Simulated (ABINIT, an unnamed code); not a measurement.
# A GW chain in ABINIT: Ca2FeH6 (Fm-3m), part 3 of 3

Aim: the G0W0 gap of Ca2FeH6 (Fm-3m) on LDA, step by step.

ABINIT 10.8.3.22 (patched build); LDA and many-body steps on it, plane waves. Known limits of the many-body steps: not at the basis limit; no spin polarisation; d states lean on the start; coarse k mesh.

So far. Step 4 (Empty states on the mesh, 2×2×2 mesh, 68 bands): On this mesh the gap is 1.215 eV. Step 5 (Screening, 2×2×2 mesh, 62 bands, screening to 98 eV): Local fields lower ε∞ by 14 %. On a Γ-centred mesh this coarse the value itself is usually too large, while a short band sum pulls it down.

## (6) Self-energy, 2×2×2 mesh, 62 bands, screening to 98 eV

The self-energy is evaluated for the states that the input lists, and the levels follow from it, in one-shot runs by the linearised quasiparticle equation.

This step: G0W0 on LDA, plane waves, norm-conserving pseudopotentials.

run.abi

```
acell 3*1.0 Angstrom
rprim 
  0.000000000000 3.496077550000 3.496077550000
  3.496077550000 0.000000000000 3.496077550000
  3.496077550000 3.496077550000 0.000000000000
ntypat 3
znucl 20 26 1
natom 9
typat 1 1 2 3 3 3 3 3 3
xred 
  0.250000000000 0.250000000000 0.250000000000
  0.750000000000 0.750000000000 0.750000000000
  0.000000000000 0.000000000000 0.000000000000
  0.771967350000 0.228032650000 0.228032650000
  0.228032650000 0.771967350000 0.771967350000
  0.228032650000 0.771967350000 0.228032650000
  0.771967350000 0.228032650000 0.771967350000
  0.228032650000 0.228032650000 0.771967350000
  0.771967350000 0.771967350000 0.228032650000
pp_dirpath "pseudos"
pseudos "Ca.upf, Fe.upf, H.upf"
ecut 39
ngkpt 2 2 2
nshiftk 1
shiftk 0 0 0
kptopt 1
chksymbreak 0
istwfk *1
occopt 1
irdwfk 1
optdriver 4
nband 62
gwcalctyp 0
ecutsigx 39
symsigma 1
nkptgw 2
kptgw 
  0.5000000000 0.5000000000 0.0000000000
  0.0000000000 0.0000000000 0.0000000000
bdgw 
  20 23
  19 23
ecuteps 3.6
irdscr 1
ppmodel 1
indata_prefix "in"
outdata_prefix "out"
tmpdata_prefix "tmp"
```

On the command line:

```
abinit run.abi > log
```

Numbers of over 12 decimals in the logs are rounded to 6 here.

The program printed:

```text
.Version 10.8.3.22 of ABINIT. v10.8.2 released Aug 2026.

 Symmetries : space group Fm -3 m (#225); Bravais cF (face-center cubic)
[... echo of the input left out ...]
== DATASET  1 ==================================================================
-   mpi_nproc: 1, omp_nthreads: -1 (-1 if OMP is not activated)

--- !DatasetInfo
iteration_state: {dtset: 1, }
dimensions: {natom: 9, nkpt: 3, mband: 62, nsppol: 1, nspinor: 1, nspden: 1, mpw: 6754, }
cutoff_energies: {ecut:  39.0, pawecutdg:  -1.0, }
electrons: {nelect:   4.20000000E+01, charge:   0.00000000E+00, occopt:   1.00000000E+00, tsmear:   1.00000000E-02, }

 SIGMA: Calculation of the GW corrections

 Based on a program developped by R.W. Godby, V. Olevano, G. Onida, and L. Reining.
 Incorporated in ABINIT by V. Olevano, G.-M. Rignanese, and M. Torrent.
.Using double precision arithmetic ; gwpc =  8

[... cell and pseudopotentials left out ...]
--------------------------------------------------------------------------------

 ==== K-mesh for the wavefunctions ====
 Number of points in the irreducible wedge :     3
[... list of points left out ...]
 Together with 48 symmetry operations and time-reversal symmetry
 yields     8 points in the full Brillouin Zone.

 ==== Q-mesh for screening function ====
 Number of points in the irreducible wedge :     3
[... list of points left out ...]
 Together with 48 symmetry operations and time-reversal symmetry
 yields     8 points in the full Brillouin Zone.

 vcoul_init : cutoff-mode = AUXILIARY_FUNCTION
 q-points for optical limit:   1
     1)      0.000010    0.000020    0.000030
 setmesh: FFT mesh size selected  =    54x   54x   54
          total number of points  =       157464

 Number of electrons calculated from density =   42.0000; Expected =   42.0000
 average of density, n =  0.072825
 r_s =    1.4855
 omega_plasma =   26.0313 [eV]

 === KS Band Gaps ===
  >>>> For spin  1
   Minimum direct gap =   1.2148 [eV], located at k-point      :   0.5000  0.5000  0.0000
   Fundamental gap    =   1.2148 [eV], Top of valence bands at :   0.5000  0.5000  0.0000
                                       Bottom of conduction at :   0.5000  0.5000  0.0000
 SIGMA fundamental parameters:
 PLASMON POLE MODEL  1
 number of plane-waves for SigmaX                 6735
 number of plane-waves for SigmaC and W            169
 number of plane-waves for wavefunctions          6735
 number of bands                                    62
 number of independent spin polarizations            1
 number of spinorial components                      1
 number of k-points in IBZ                           3
 number of q-points in IBZ                           3
 number of symmetry operations                      48
 number of k-points in BZ                            8
 number of q-points in BZ                            8
 number of frequencies for dSigma/dE                 9
 frequency step for dSigma/dE [eV]                0.25
 number of omega for Sigma on real axis              0
 max omega for Sigma on real axis  [eV]           0.00
 zcut for avoiding poles [eV]                     0.10

 EPSILON^-1 parameters (SCR file):
 dimension of the eps^-1 matrix on file            169
 dimension of the eps^-1 matrix used               169
 number of plane-waves for wavefunctions          6735
 number of bands                                    62
 number of q-points in IBZ                           3
 number of frequencies                               2
 number of real frequencies                          1
 number of imag frequencies                          1

 matrix elements of self-energy operator (all in [eV])

 Perturbative Calculation

--- !SelfEnergy_ee
iteration_state: {dtset: 1, }
kpoint     : [   0.500,    0.500,    0.000, ]
spin       : 1
KS_gap     :    1.215
QP_gap     :    2.366
Delta_QP_KS:    1.151
data: !SigmaeeData |
     Band     E0 <VxcDFT>   SigX SigC(E0)      Z dSigC/dE  Sig(E)    E-E0       E
       20   4.782 -24.523 -29.139   5.689   0.726  -0.377 -23.743   0.780   5.561
       21   4.782 -24.523 -29.139   5.689   0.726  -0.377 -23.743   0.780   5.561
       22   5.997 -20.625 -14.561  -3.558   0.771  -0.298 -18.694   1.931   7.927
       23   7.631 -12.800  -6.297  -3.718   0.823  -0.214 -10.506   2.293   9.925

--- !SelfEnergy_ee
iteration_state: {dtset: 1, }
kpoint     : [   0.000,    0.000,    0.000, ]
spin       : 1
KS_gap     :    2.759
QP_gap     :    4.292
Delta_QP_KS:    1.533
data: !SigmaeeData |
     Band     E0 <VxcDFT>   SigX SigC(E0)      Z dSigC/dE  Sig(E)    E-E0       E
       19   4.716 -24.137 -28.835   5.675   0.727  -0.375 -23.426   0.712   5.428
       20   4.716 -24.137 -28.835   5.675   0.727  -0.375 -23.426   0.712   5.428
       21   4.716 -24.137 -28.835   5.675   0.727  -0.375 -23.426   0.712   5.428
       22   7.475 -19.325 -12.293  -4.140   0.776  -0.288 -17.081   2.245   9.720
       23   7.475 -19.325 -12.293  -4.140   0.776  -0.288 -17.081   2.245   9.720

== END DATASET(S) ==============================================================
================================================================================

 -outvars: echo values of variables after computation  --------
           etotal      0.0000000000E+00
            nband          62
             nkpt           3
          spgroup         225
 [... the other variables as echoed above ...]

 Calculation completed.
```

The job ended (1 MPI rank of Arm Neoverse V1, shared host).

Numbers from this step:

```yaml
g0w0_gap_on_the_points_computed: 2.366 eV
starting_gap_on_the_mesh: 1.215 eV
k_of_the_valence_top: 0.5, 0.5, 0
k_of_the_conduction_bottom: 0.5, 0.5, 0
z_at_the_valence_top: 0.726
z_at_the_conduction_bottom: 0.771
least_direct_g0w0_gap_on_the_computed_points: 2.366 eV
```

The gap on the mesh goes from 1.21 eV to 2.37 eV, a correction of +1.15 eV.

Limits: finite bands, cutoff and mesh; no spin polarisation; d states lean on the start; coarse k mesh. v1 is the top filled band, c1 the lowest empty one. Levels before and after the correction, in eV, zero at the valence-band top of each column:

```csv
,conduction bottom,valence top
Kohn-Sham,1.21,0.00
G0W0,2.37,0.00
```

```csv
,level,energy (eV)
Kohn-Sham,(0.5 0.5 0) v2-v1,0.000
Kohn-Sham,(0.5 0.5 0) c1,1.215
Kohn-Sham,(0.5 0.5 0) c2,2.849
G0W0,(0.5 0.5 0) v2-v1,0.000
G0W0,(0.5 0.5 0) c1,2.366
G0W0,(0.5 0.5 0) c2,4.364
```

## (8) Outcome

* LDA gap: 1.21 eV, indirect (only 9 meV under the direct gap)
* G0W0 gap on the mesh: 2.37 eV
* GW settings: 2×2×2 mesh, 62 bands, screening to 98 eV, Godby-Needs plasmon pole
* known limits: not at the basis limit; no spin polarisation; d states lean on the start; coarse k mesh

In words: G0W0 moves the gap on the mesh from 1.21 eV to 2.37 eV (+1.15 eV), with Z of 0.73 and 0.77 at the edges. Local fields lower the RPA ε∞ on this mesh from 5.91 to 5.05; a Γ-centred mesh this coarse tends to raise both, most where the direct gap is narrow, while a short band sum lowers them. Only 2 of the mesh's irreducible points were corrected, so a valley elsewhere could overtake. Bands and cutoff are finite, so the gap is not at the basis limit. The miss can reach some tenths of an eV and take either sign; the mesh is an error of its own. In the G0W0 run levels were corrected at 2 k points alone, so a gap called «on the mesh» is the least over those, and an edge elsewhere would be missed. The 2×2×2 mesh is coarse for this cell, which bears on the long-range parts of exchange and screening. The runs have no spin polarisation. For a closed low-spin shell that is the natural state; where a d or f shell is open it is a constraint, and the gap is then not the crystal's own. With d states at the gap, one-shot GW leans hard on its start.

[Paths, hosts, dates, memory and timing lines, banners, echoed tables and standing remarks are left out of the program output.]

[Logs are printed without paths, hosts, clocks, repeated set-up lines and the standing remarks that a program may print on its own settings, such as how far it seeks lower states.]

[Runs of the session that timed out or met a known fault of the program may be left out.]

[Hosts, paths, dates, database ids (printed as entryN), source tags and the programs' standing remarks are cut or masked in the printed files.]

[G0W0 gaps are taken among the corrected bands and points alone; a level outside them can change the order at an edge.]

[Where the unnamed code stands beside ABINIT at settings called matched, ABINIT's density can come from a denser mesh and the files from another edition; pairs whose starting gaps differed by over 0.03 eV were left out, so agreement reads better than it is.]
